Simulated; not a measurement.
# Na_i (void) in BP (F-43m), charge 0

How does the lattice of BP (F-43m) respond to Na_i (void) at charge 0, and which states lie at the filling edge? The model is a cell of 54 host atoms with 1 Na put in.

Program: an electronic-structure code. Level of theory: plane-wave PAW DFT, r2SCAN; relaxation and single points of a defect supercell. Results are calculated unless marked as measured.

**1. The structure**

The cell holds 55 atoms: 27 B, 27 P and 1 Na. Its edges and angles: a = 9.623 Å, b = 9.623 Å, c = 9.623 Å, α = 60.0°, β = 60.0°, γ = 60.0°. It derives from BP (space group F-43m). Nearest the centre at fractional (0.750, 0.083, 0.750): Na55 at 0.00 Å, B41 at 1.96 Å, B5 at 1.96 Å, B37 at 1.96 Å, B47 at 1.96 Å, P52 at 2.27 Å, P36 at 2.27 Å, P54 at 2.27 Å.

The host's dielectric constants go in as inputs: 9.31 for the electrons alone, 9.42 with the ions, computed on the host (DFPT, PBEsol, on the r2SCAN cell), and a cell off the functional's own equilibrium shifts the ionic part.

The cell's shortest repeat is 9.6 Å.

Spin is on, and the cell's moment is fixed at 1 μB.

**2. Geometry, r2SCAN**

Random displacements of about 0.05 Å break the site symmetry at the start, so that the relaxation can reach a distorted minimum if there is one. Forces are taken on a 2×2×2 shifted mesh. The electron count is odd, so at least one spin is unpaired; this run locks the moment at 1 μB.

Contents of q0_M1.relax/input.yaml:

```yaml
crystal:
  lattice:
    - [0.0, 6.80455623, 6.80455623]
    - [6.80455623, 0.0, 6.80455623]
    - [6.80455623, 6.80455623, 0.0]
  atoms:
    - { symbol: B, position: [0.0, 0.0, 0.0] }
    - { symbol: P, position: [0.25, 0.25, 0.25] }
    - { symbol: B, position: [0.0, 0.0, 0.33333333] }
    - { symbol: P, position: [0.25, 0.25, 0.58333333] }
    - { symbol: B, position: [0.0, 0.0, 0.66666667] }
    - { symbol: P, position: [0.25, 0.25, 0.91666667] }
    - { symbol: B, position: [0.0, 0.33333333, 0.0] }
    - { symbol: P, position: [0.25, 0.58333333, 0.25] }
    - { symbol: B, position: [0.0, 0.33333333, 0.33333333] }
    - { symbol: P, position: [0.25, 0.58333333, 0.58333333] }
    - { symbol: B, position: [0.0, 0.33333333, 0.66666667] }
    - { symbol: P, position: [0.25, 0.58333333, 0.91666667] }
    - { symbol: B, position: [0.0, 0.66666667, 0.0] }
    - { symbol: P, position: [0.25, 0.91666667, 0.25] }
    - { symbol: B, position: [0.0, 0.66666667, 0.33333333] }
    - { symbol: P, position: [0.25, 0.91666667, 0.58333333] }
    - { symbol: B, position: [0.0, 0.66666667, 0.66666667] }
    - { symbol: P, position: [0.25, 0.91666667, 0.91666667] }
    - { symbol: B, position: [0.33333333, 0.0, 0.0] }
    - { symbol: P, position: [0.58333333, 0.25, 0.25] }
    - { symbol: B, position: [0.33333333, 0.0, 0.33333333] }
    - { symbol: P, position: [0.58333333, 0.25, 0.58333333] }
    - { symbol: B, position: [0.33333333, 0.0, 0.66666667] }
    - { symbol: P, position: [0.58333333, 0.25, 0.91666667] }
    - { symbol: B, position: [0.33333333, 0.33333333, 0.0] }
    - { symbol: P, position: [0.58333333, 0.58333333, 0.25] }
    - { symbol: B, position: [0.33333333, 0.33333333, 0.33333333] }
    - { symbol: P, position: [0.58333333, 0.58333333, 0.58333333] }
    - { symbol: B, position: [0.33333333, 0.33333333, 0.66666667] }
    - { symbol: P, position: [0.58333333, 0.58333333, 0.91666667] }
    - { symbol: B, position: [0.33333333, 0.66666667, 0.0] }
    - { symbol: P, position: [0.58333333, 0.91666667, 0.25] }
    - { symbol: B, position: [0.33333333, 0.66666667, 0.33333333] }
    - { symbol: P, position: [0.58333333, 0.91666667, 0.58333333] }
    - { symbol: B, position: [0.33333333, 0.66666667, 0.66666667] }
    - { symbol: P, position: [0.58333333, 0.91666667, 0.91666667] }
    - { symbol: B, position: [0.66666667, 0.0, 0.0] }
    - { symbol: P, position: [0.91666667, 0.25, 0.25] }
    - { symbol: B, position: [0.66666667, 0.0, 0.33333333] }
    - { symbol: P, position: [0.91666667, 0.25, 0.58333333] }
    - { symbol: B, position: [0.66666667, 0.0, 0.66666667] }
    - { symbol: P, position: [0.91666667, 0.25, 0.91666667] }
    - { symbol: B, position: [0.66666667, 0.33333333, 0.0] }
    - { symbol: P, position: [0.91666667, 0.58333333, 0.25] }
    - { symbol: B, position: [0.66666667, 0.33333333, 0.33333333] }
    - { symbol: P, position: [0.91666667, 0.58333333, 0.58333333] }
    - { symbol: B, position: [0.66666667, 0.33333333, 0.66666667] }
    - { symbol: P, position: [0.91666667, 0.58333333, 0.91666667] }
    - { symbol: B, position: [0.66666667, 0.66666667, 0.0] }
    - { symbol: P, position: [0.91666667, 0.91666667, 0.25] }
    - { symbol: B, position: [0.66666667, 0.66666667, 0.33333333] }
    - { symbol: P, position: [0.91666667, 0.91666667, 0.58333333] }
    - { symbol: B, position: [0.66666667, 0.66666667, 0.66666667] }
    - { symbol: P, position: [0.91666667, 0.91666667, 0.91666667] }
    - { symbol: Na, position: [0.75, 0.083333, 0.75] }
  host:
    repeats: [3, 3, 3]
    atoms:
      - { symbol: B, position: [0.0, 0.0, 0.0] }
      - { symbol: P, position: [0.75, 0.75, 0.75] }
basis:
  ecutwfc: 500
  xc_grid: 2
hamiltonian:
  xc: r2scan
  pseudopotentials: { kind: paw, paw: { folder: soft_1 } }
kpoints:
  mp_grid: { grid: [2, 2, 2], shift: [0.5, 0.5, 0.5] }
magnetization:
  spin_polarized: true
  initial_magnetization: 1
  spin_locking: { lock_magnetization: hard }
scf:
  occupations: { method: fixed }
  max_iter: 60
output:
  forces: true
  charged_corrections:
    epsilon: 9.31
    static_epsilon: 9.42
    defect_position: [0.75, 0.083333, 0.75]
relax:
  f_tol: 0.02
  max_steps: 80
  random_displacement: { amplitude: 0.05, seed: 406 }
checkpoint:
  write: "../q0_M1.relax.run"
  compress: false
  write_wavefunctions: true
  write_every: 100000
```

Started as:

```
$ dft run input.yaml --threads 4 --pin off --max-ram 7536MiB --backend cpu --events-out ev --progress --plain --runs-dir out
```

Numbers of over 12 decimals in the logs are rounded to 6 here.

The program printed:

```text
[... repeated set-up lines and file paths are left out, and long positions are rounded to six places ...]
Warning: This run holds its total moment fixed (magnetization.spin_locking.lock_magnetization: hard) and mixes its density by anderson or broyden (scf.mixing.algorithm, typed or taken by auto). [...]
Engine: dft, aarch64-unknown-linux-gnu
Pseudopotentials: kind: paw
Pseudopotential: B, paw, valence charge 3, recommended cutoff 500 eV (meta_gga), soft_1/B.paw
Pseudopotential: P, paw, valence charge 5, recommended cutoff 500 eV (meta_gga), soft_1/P.paw
Pseudopotential: Na, paw, valence charge 9, recommended cutoff 500 eV (meta_gga), soft_1/Na.paw
Functional definition: r2SCAN
  parameter k0 = 0.174
  parameter k1 = 0.065
  parameter a1 = 4.9479
  exchange = r2scan_x(k0 = k0, k1 = k1, a1 = a1)
  correlation = r2scan_c
Crystal: 55 atoms, lattice volume = 630.129 Å³
Basis set: ecut = 500 eV, 16049 PW (Γ), exchange–correlation on 144×144×144 points (8 copies of the dense FFT grid, shifted against one another)
Bands: 168, of which v1, the nominal top of the filled ones, is band 113 counted from 1 (112 counted from 0)
Symmetry: 1 space group operations
k-points: 4 of 8 (time reversal used)
Non-local potential: B, projectors of the file, l = 0: 2, l = 1: 2, l = 2: 1
Non-local potential: P, projectors of the file, l = 0: 2, l = 1: 2, l = 2: 1
Non-local potential: Na, projectors of the file, l = 0: 3, l = 1: 2, l = 2: 1
PAW form: soft (Blöchl's): semilocal exchange-correlation on the pseudo side does not see the compensation charge
PAW frozen core: B, regenerated for the run's functional (the file was generated under x = pbe(κ = 0.804, μ = 0.219515), c = pbe(β = 0.066725))
PAW frozen core: P, regenerated for the run's functional (the file was generated under x = pbe(κ = 0.804, μ = 0.219515), c = pbe(β = 0.066725))
PAW frozen core: Na, regenerated for the run's functional (the file was generated under x = pbe(κ = 0.804, μ = 0.219515), c = pbe(β = 0.066725))
PAW one-centre angular grid: B, 302 points (default); XC on 223 of its mesh's 2233 points in the sphere
PAW one-centre angular grid: P, 302 points (default); XC on 160 Gauss nodes
PAW one-centre angular grid: Na, 302 points (default); XC on 317 of its mesh's 2451 points in the sphere
Initial density: superposition of atomic densities (chi_scale 0.1, normalization cell, long waves kept (reshape's long-wave potential 0.11 eV rms))
Starting moments: Σ|m| = 1 μB on 55 of 55 sites
Initial wavefunctions: pseudopotential atomic-orbital guess
Functional: x = r2scan, c = r2scan; τ floored in thin density (d = 2e-4 eV/Å³)
SCF iter   1: F=—  HF=-26242.527182 eV  |F-HF|=—  |Δ(HF+E_count)|=         —  Δρ=4.42e-2 (↑4.37e-2 ↓4.42e-2)  dr2=6.03e1  dr2_τ=1.48e0  dr2_m=5.44e-3  M=1.000 μB ∫|m|=1.000 μB  β_m=1.20  ethr=3.10e-3  ⟨swp⟩=6.8  Hψ=4736  notcnv=0  defer=420
preconditioner: auto → Resta (q_TF=auto, 2.298 Å⁻¹)  ε∞=4.5  [insulator: Δε(μ)=0.007 eV  Ē_g=11.718 eV  n_scr=136 (ndim 8)  ℏωp=21.8 eV  f_vac=0.000  ε∞_Penn≈4.5]
spin=Collinear: Resta preconditioning applied to the charge; magnetization (m = ρ↑ − ρ↓) channel mixes plain (no charge-response kernel on spin).
SCF iter   2: F=—  HF=-26234.364411 eV  |F-HF|=—  |Δ(HF+E_count)|=    8.16e0  Δρ=3.03e-2 (↑3.02e-2 ↓3.03e-2)  dr2=2.63e1  dr2_τ=5.18e-2  dr2_m=3.42e-4  M=1.000 μB ∫|m|=1.012 μB  β_m=1.20  ethr=3.10e-3  ⟨swp⟩=3.0  Hψ=2231  notcnv=0  defer=421  κ⁻¹=1.0e0(r=1)
SCF iter   3: F=—  HF=-26230.194612 eV  |F-HF|=—  |Δ(HF+E_count)|=    4.17e0  Δρ=1.07e-2 (↑1.07e-2 ↓1.07e-2)  dr2=2.69e0  dr2_τ=1.11e-2  dr2_m=4.70e-4  M=1.000 μB ∫|m|=1.030 μB  β_m=1.20  ethr=3.10e-3  ⟨swp⟩=4.1  Hψ=2008  notcnv=0  defer=411  κ⁻¹=5.2e-2(r=2)
SCF iter   4: F=—  HF=-26230.105500 eV  |F-HF|=—  |Δ(HF+E_count)|=   8.91e-2  Δρ=5.82e-3 (↑5.81e-3 ↓5.82e-3)  dr2=9.27e-1  dr2_τ=2.86e-3  dr2_m=2.34e-5  M=1.000 μB ∫|m|=1.018 μB  β_m=1.20  ethr=1.20e-3  ⟨swp⟩=3.0  Hψ=2030  notcnv=0  defer=420  κ⁻¹=6.0e-3(r=3)
SCF iter   5: F=—  HF=-26230.072580 eV  |F-HF|=—  |Δ(HF+E_count)|=   3.29e-2  Δρ=1.28e-3 (↑1.26e-3 ↓1.28e-3)  dr2=7.64e-2  dr2_τ=7.41e-4  dr2_m=1.45e-4  M=1.000 μB ∫|m|=1.016 μB  β_m=1.20  ethr=4.12e-4  ⟨swp⟩=3.9  Hψ=2050  notcnv=0  defer=425  κ⁻¹=1.8e-4(r=4)
SCF iter   6: F=—  HF=-26230.059903 eV  |F-HF|=—  |Δ(HF+E_count)|=   1.27e-2  Δρ=8.47e-4 (↑8.47e-4 ↓8.41e-4)  dr2=1.42e-2  dr2_τ=2.40e-4  dr2_m=6.29e-6  M=1.000 μB ∫|m|=1.017 μB  β_m=1.20  ethr=3.39e-5  ⟨swp⟩=3.4  Hψ=1519  notcnv=0  defer=428  κ⁻¹=1.0e-4(r=5)
SCF iter   7: F=—  HF=-26230.064319 eV  |F-HF|=—  |Δ(HF+E_count)|=   4.42e-3  Δρ=3.06e-4 (↑3.06e-4 ↓3.00e-4)  dr2=1.72e-3  dr2_τ=2.57e-5  dr2_m=1.45e-5  M=1.000 μB ∫|m|=1.020 μB  β_m=1.20  ethr=6.31e-6  ⟨swp⟩=3.1  Hψ=1899  notcnv=0  defer=428  κ⁻¹=6.7e-6(r=6)
SCF iter   8: F=—  HF=-26230.064376 eV  |F-HF|=—  |Δ(HF+E_count)|=   5.67e-5  Δρ=2.04e-4 (↑2.00e-4 ↓2.04e-4)  dr2=5.43e-4  dr2_τ=9.79e-6  dr2_m=1.87e-6  M=1.000 μB ∫|m|=1.019 μB  β_m=1.20  ethr=7.65e-7  ⟨swp⟩=2.2  Hψ=1799  notcnv=0  defer=428  κ⁻¹=6.0e-6(r=7)
SCF iter   9: F=—  HF=-26230.064698 eV  |F-HF|=—  |Δ(HF+E_count)|=   3.22e-4  Δρ=3.54e-5 (↑3.40e-5 ↓3.54e-5)  dr2=1.84e-5  dr2_τ=2.89e-7  dr2_m=1.31e-6  M=1.000 μB ∫|m|=1.018 μB  β_m=1.20  ethr=2.41e-7  ⟨swp⟩=2.0  Hψ=1614  notcnv=0  defer=428  κ⁻¹=5.8e-7(r=8)
SCF iter  10: F=—  HF=-26230.064705 eV  |F-HF|=—  |Δ(HF+E_count)|=   7.01e-6  Δρ=1.53e-5 (↑1.53e-5 ↓1.45e-5)  dr2=6.21e-6  dr2_τ=1.42e-7  dr2_m=1.03e-7  M=1.000 μB ∫|m|=1.018 μB  β_m=1.20  ethr=4.44e-9  ⟨swp⟩=4.9  Hψ=3651  notcnv=0  κ⁻¹=1.2e-7(r=8)
SCF iter  11: F=-26230.064702 eV  HF=-26230.064703 eV  |F-HF|=1.31e-6  |Δ(HF+E_count)|=   2.43e-6  Δρ=6.35e-6 (↑6.15e-6 ↓6.35e-6)  dr2=1.36e-6  dr2_τ=4.15e-8  dr2_m=1.39e-8  M=1.000 μB ∫|m|=1.018 μB  ethr=2.76e-9  ⟨swp⟩=4.0  Hψ=3510  notcnv=0
SCF 1 converged in 11 iterations: F = -26230.064702 eV  dr2 = 1.36e-6
  greatest PAW one-centre occupation: 1.002 electrons in one spin orbital (limit 2), on the Na atom at site 54 (counted from 0), in its partial waves of l = 0
relax step   1: F+E_penalty+E_count = -26230.06470173 eV  Δ(F+E_penalty+E_count) = +0.000e0 eV  max|allowed force component| = 3.814e0 eV/Å  Δτ_max = 0.0000 Å  (11 SCF iters, dr2 threshold 1.00e-5 eV, accepted)
[... the SCF cycles and remarks between the steps are left out from here to the last step ...]
relax step   2: F+E_penalty+E_count = -26232.35234167 eV  Δ(F+E_penalty+E_count) = -2.288e0 eV  max|allowed force component| = 1.936e0 eV/Å  Δτ_max = 0.0808 Å  (8 SCF iters, dr2 threshold 1.00e-4 eV, accepted)
relax step   3: F+E_penalty+E_count = -26233.09676665 eV  Δ(F+E_penalty+E_count) = -7.444e-1 eV  max|allowed force component| = 1.223e-1 eV/Å  Δτ_max = 0.0954 Å  (7 SCF iters, dr2 threshold 1.00e-4 eV, accepted)
relax step   4: F+E_penalty+E_count = -26233.09712489 eV  Δ(F+E_penalty+E_count) = -3.582e-4 eV  max|allowed force component| = 9.968e-2 eV/Å  Δτ_max = 0.0132 Å  (8 SCF iters, dr2 threshold 9.34e-7 eV, accepted)
relax step   5: F+E_penalty+E_count = -26233.09990891 eV  Δ(F+E_penalty+E_count) = -2.784e-3 eV  max|allowed force component| = 1.507e-2 eV/Å  Δτ_max = 0.0073 Å  (7 SCF iters, dr2 threshold 6.21e-7 eV, accepted)
relax step   6: F+E_penalty+E_count = -26233.09990892 eV  Δ(F+E_penalty+E_count) = -2.328e-9 eV  max|allowed force component| = 1.507e-2 eV/Å  Δτ_max = 0.0000 Å  (2 SCF iters, accepted)
relax step   7: F+E_penalty+E_count = -26233.09999464 eV  Δ(F+E_penalty+E_count) = -8.572e-5 eV  max|allowed force component| = 8.833e-3 eV/Å  Δτ_max = 0.0010 Å  (7 SCF iters, accepted)
SCF iter   1: F=—  HF=-26233.100218 eV  |F-HF|=—  |Δ(HF+E_count)|=         —  Δρ=3.57e-5 (↑3.57e-5 ↓2.69e-5)  dr2=2.18e-5  dr2_τ=3.11e-6  dr2_m=1.06e-6  M=1.000 μB ∫|m|=1.014 μB  β_m=1.20  ethr=9.53e-8  ⟨swp⟩=4.5  Hψ=2672  notcnv=0  defer=428
SCF iter   2: F=—  HF=-26233.100021 eV  |F-HF|=—  |Δ(HF+E_count)|=   1.97e-4  Δρ=2.57e-5 (↑2.57e-5 ↓2.04e-5)  dr2=1.34e-5  dr2_τ=2.75e-8  dr2_m=1.97e-7  M=1.000 μB ∫|m|=1.014 μB  β_m=1.20  ethr=9.68e-9  ⟨swp⟩=2.0  Hψ=2159  notcnv=0  defer=418  κ⁻¹=1.0e0(r=1)
SCF iter   3: F=—  HF=-26233.100020 eV  |F-HF|=—  |Δ(HF+E_count)|=   6.28e-7  Δρ=1.28e-5 (↑1.20e-5 ↓1.28e-5)  dr2=4.05e-6  dr2_τ=7.07e-9  dr2_m=4.16e-9  M=1.000 μB ∫|m|=1.014 μB  β_m=1.20  ethr=5.96e-9  ⟨swp⟩=2.0  Hψ=1830  notcnv=0  defer=418  κ⁻¹=2.5e-1(r=2)
SCF iter   4: F=—  HF=-26233.100019 eV  |F-HF|=—  |Δ(HF+E_count)|=   6.46e-7  Δρ=6.54e-6 (↑2.82e-6 ↓6.54e-6)  dr2=4.77e-7  dr2_τ=1.75e-9  dr2_m=3.95e-8  M=1.000 μB ∫|m|=1.014 μB  β_m=1.20  ethr=1.80e-9  ⟨swp⟩=2.0  Hψ=1668  notcnv=0  defer=418  κ⁻¹=2.5e-2(r=3)
SCF iter   5: F=—  HF=-26233.100020 eV  |F-HF|=—  |Δ(HF+E_count)|=   4.18e-7  Δρ=1.78e-6 (↑1.78e-6 ↓1.47e-6)  dr2=4.87e-8  dr2_τ=1.60e-10  dr2_m=2.04e-9  M=1.000 μB ∫|m|=1.014 μB  β_m=1.20  ethr=4.44e-11  ⟨swp⟩=3.1  Hψ=4749  notcnv=0  κ⁻¹=1.4e-3(r=4)
SCF iter   6: F=—  HF=-26233.100020 eV  |F-HF|=—  |Δ(HF+E_count)|=   2.43e-8  Δρ=8.90e-7 (↑8.90e-7 ↓8.76e-7)  dr2=1.39e-8  dr2_τ=5.59e-11  dr2_m=7.06e-10  M=1.000 μB ∫|m|=1.014 μB  β_m=1.20  ethr=2.17e-11  ⟨swp⟩=3.2  Hψ=3093  notcnv=0  κ⁻¹=8.9e-4(r=5)
SCF iter   7: F=-26233.100020 eV  HF=-26233.100020 eV  |F-HF|=4.11e-10  |Δ(HF+E_count)|=   9.72e-9  Δρ=3.42e-7 (↑3.42e-7 ↓2.95e-7)  dr2=2.10e-9  dr2_τ=1.11e-11  dr2_m=1.43e-10  M=1.000 μB ∫|m|=1.014 μB  ethr=6.16e-12  ⟨swp⟩=3.2  Hψ=2957  notcnv=0
SCF 8 converged in 7 iterations: F = -26233.100020 eV  dr2 = 2.10e-9
relax step   8: F+E_penalty+E_count = -26233.10001974 eV  Δ(F+E_penalty+E_count) = -2.510e-5 eV  max|allowed force component| = 2.468e-3 eV/Å  Δτ_max = 0.0011 Å  (7 SCF iters, accepted)
NSCF: frozen V_eff on 4 k-points
the band table was solved once a step of the walk had ended and its energy, with any forces and stress, was formed, with the checks that follow a solve (8058 applications of the Hamiltonian). They found nothing against the state; [...]
iter 1 solved again at ethr=1.00e-12 eV; its pass at ethr=3.10e-3 eV (dr2=2.11e-9 eV) is discarded
SCF iter   1: F=—  HF=-26233.100020 eV  |F-HF|=—  |Δ(HF+E_count)|=         —  Δρ=3.42e-7 (↑3.42e-7 ↓2.96e-7)  dr2=2.11e-9  dr2_τ=1.11e-11  dr2_m=1.45e-10  M=1.000 μB ∫|m|=1.014 μB  β_m=1.20  ethr=1.00e-12  ⟨swp⟩=2.6  Hψ=4584  notcnv=0
SCF iter   2: F=-26233.100020 eV  HF=-26233.100020 eV  |F-HF|=3.71e-10  |Δ(HF+E_count)|=  7.60e-10  Δρ=2.36e-7 (↑2.36e-7 ↓2.23e-7)  dr2=1.38e-9  dr2_τ=5.29e-12  dr2_m=2.28e-11  M=1.000 μB ∫|m|=1.014 μB  ethr=1.00e-12  ⟨swp⟩=2.0  Hψ=2244  notcnv=0
SCF 9 converged in 2 iterations: F = -26233.100020 eV  dr2 = 1.38e-9
NSCF: frozen V_eff on 4 k-points
the band table was solved once a step of the walk had ended and its energy, with any forces and stress, was formed, with the checks that follow a solve (4876 applications of the Hamiltonian). They found nothing against the state; [...]
SCF converged after 2 iterations
Stability not checked: this state was not tested for a lower state beside it, because the mixer in use, unlike msr1, does not test its closes by its own steps (another_mixer; see scf.mixing.algorithm and scf.lower_state_search)
Magnetization: 1.0000 μB (113.0000 up, 112.0000 down)
Absolute magnetization: 1.0155 μB (∫|ρ↑−ρ↓|, with the PAW one-centre terms)
Spin contamination: 0.0004 ħ² per cell (⟨S²⟩ above its minimum at these occupations)
Per-site moments (μB) at R_I (Å): [(0.0053568, 0.798148), (0.00420633, 0.804167), (0.00603222, 0.797135), [... 52 left out ...]
Free energy (F): -26233.100020 eV
Harris-Foulkes:  -26233.100020 eV  (|F-HF|=3.71e-10)
Internal energy: -26233.100020 eV  (E = F + TS)
E sigma→0 (E₀):  -26233.100020 eV
Fermi energy:    11.077887 (↑ 11.077887, ↓ 9.166406) eV
--- Per-component energies (eV) ---
  E_band       = 378.699862
  E_kinetic    = 3394.663513
  E_local      = -3318.541860  (includes V_loc(G=0)·N_el)
  E_nonlocal   = 1335.352090
  E_hartree    = 1111.809190
  E_xc         = -2783.677553
  E_vxc        = -3005.871456  (∫ρ·V_xc dr)
  E_paw        = -17730.748414  (= ΣΔE_a)
  E_vpaw       = -388.293125  (= ΣTr[D̂ρ^β])
  E_aug_tail   = -0.000028  (compensation charges beyond the density's cutoff)
  E_vtau       = 137.772346  (kinetic-family band-sum trace: ∫τ·v_τ [+ j·A + Jᵃ·Aᵃ] dr)
  E_ewald      = -8238.980008
  E_core_change = -2.976948  (= ΣΔE_core)
  E_smearing   = -0.000000  (= −TS)
  E_closure    = 0.000000  (closes the sum)
  Σ components = -26233.100020   (vs F -26233.100020, Δ=0.00e0)
--- Forces (eV/Å), atoms counted from 1 ---
  atom   1  B      0.00103562     0.00027865    -0.00107346
  atom   2  P     -0.00072709    -0.00106918     0.00126672
  [... 2 atoms left out ...]
  atom   5  B      0.00044799     0.00112313    -0.00106081
  [... 16 atoms left out ...]
  atom  22  P      0.00046470     0.00015997    -0.00073969
  [... 1 atom left out ...]
  atom  24  P      0.00066994     0.00142483    -0.00210844
  [... 11 atoms left out ...]
  atom  36  P     -0.00109115     0.00052510    -0.00111215
  atom  37  B      0.00162861    -0.00056770    -0.00004636
  [... 3 atoms left out ...]
  atom  41  B     -0.00012024    -0.00051786    -0.00128076
  [... 5 atoms left out ...]
  atom  47  B     -0.00111203    -0.00007788     0.00212573
  [... 4 atoms left out ...]
  atom  52  P      0.00122277    -0.00075565    -0.00030765
  [... 1 atom left out ...]
  atom  54  P     -0.00196106    -0.00068611     0.00109868
  atom  55  Na    -0.00180097     0.00071842     0.00246509
  max |Σ_I F_I| component: 4.95e-4 eV/Å
--- Band table (eV; the first three rows and the last of 8) ---
  k-point 0 ↑: bands = ["-45.0166", "-15.6465", "-15.6447", "-15.6446", [... 160 left out ...] "15.8848", "15.9092", "16.8710", "16.8784"]
  k-point 1 ↑: bands = ["-45.0166", "-15.6465", "-15.6447", "-15.6446", [... 160 left out ...] "15.8513", "15.9727", "16.0111", "16.0488"]
  [... further k-points left out ...]
--- Relaxed structure (8 steps of the walk, 8 accepted, 0 SCFs on fresh bases) ---
  F+E_penalty+E_count = -26233.10001974 eV   max|allowed force component| = 2.468e-3 eV/Å
  atoms:
    - { symbol: B, position: [0.002236, -0.000355, 0.001162] }
    - { symbol: P, position: [0.250403, 0.249693, 0.249772] }
    [... 2 atoms left out ...]
    - { symbol: B, position: [0.015671, -0.004996, 0.660955] }
    [... 16 atoms left out ...]
    - { symbol: P, position: [0.576424, 0.256791, 0.575300] }
    [... 1 atom left out ...]
    - { symbol: P, position: [0.576202, 0.257442, 0.923317] }
    [... 11 atoms left out ...]
    - { symbol: P, position: [0.576234, 0.908790, 0.923493] }
    - { symbol: B, position: [0.662647, -0.005749, 0.014730] }
    [... 3 atoms left out ...]
    - { symbol: B, position: [0.662220, -0.005427, 0.661264] }
    [... 5 atoms left out ...]
    - { symbol: B, position: [0.661890, 0.348016, 0.661718] }
    [... 4 atoms left out ...]
    - { symbol: P, position: [0.924449, 0.908590, 0.575475] }
    [... 1 atom left out ...]
    - { symbol: P, position: [0.924254, 0.908560, 0.924158] }
    - { symbol: Na, position: [0.750534, 0.082875, 0.749598] }
```

Run time: 6.3 min. Hardware: 4 threads of Arm Neoverse V2, shared host; peak memory 3.6 GiB; 25 min of CPU time.

(Part 1 of 2 ends here.)

[Logs are printed without paths, hosts, clocks, repeated set-up lines and the standing remarks that a program may print on its own settings, such as how far it seeks lower states.]

[Hosts, paths, dates, database ids (printed as entryN), source tags and the programs' standing remarks are cut or masked in the printed files.]

[A defect's name tells the site on which it was built; relaxed atoms can leave that site.]

[For some hosts the program warned that the k-mesh of the response run may be too coarse for force constants and the static dielectric constant; such warnings are not shown here.]
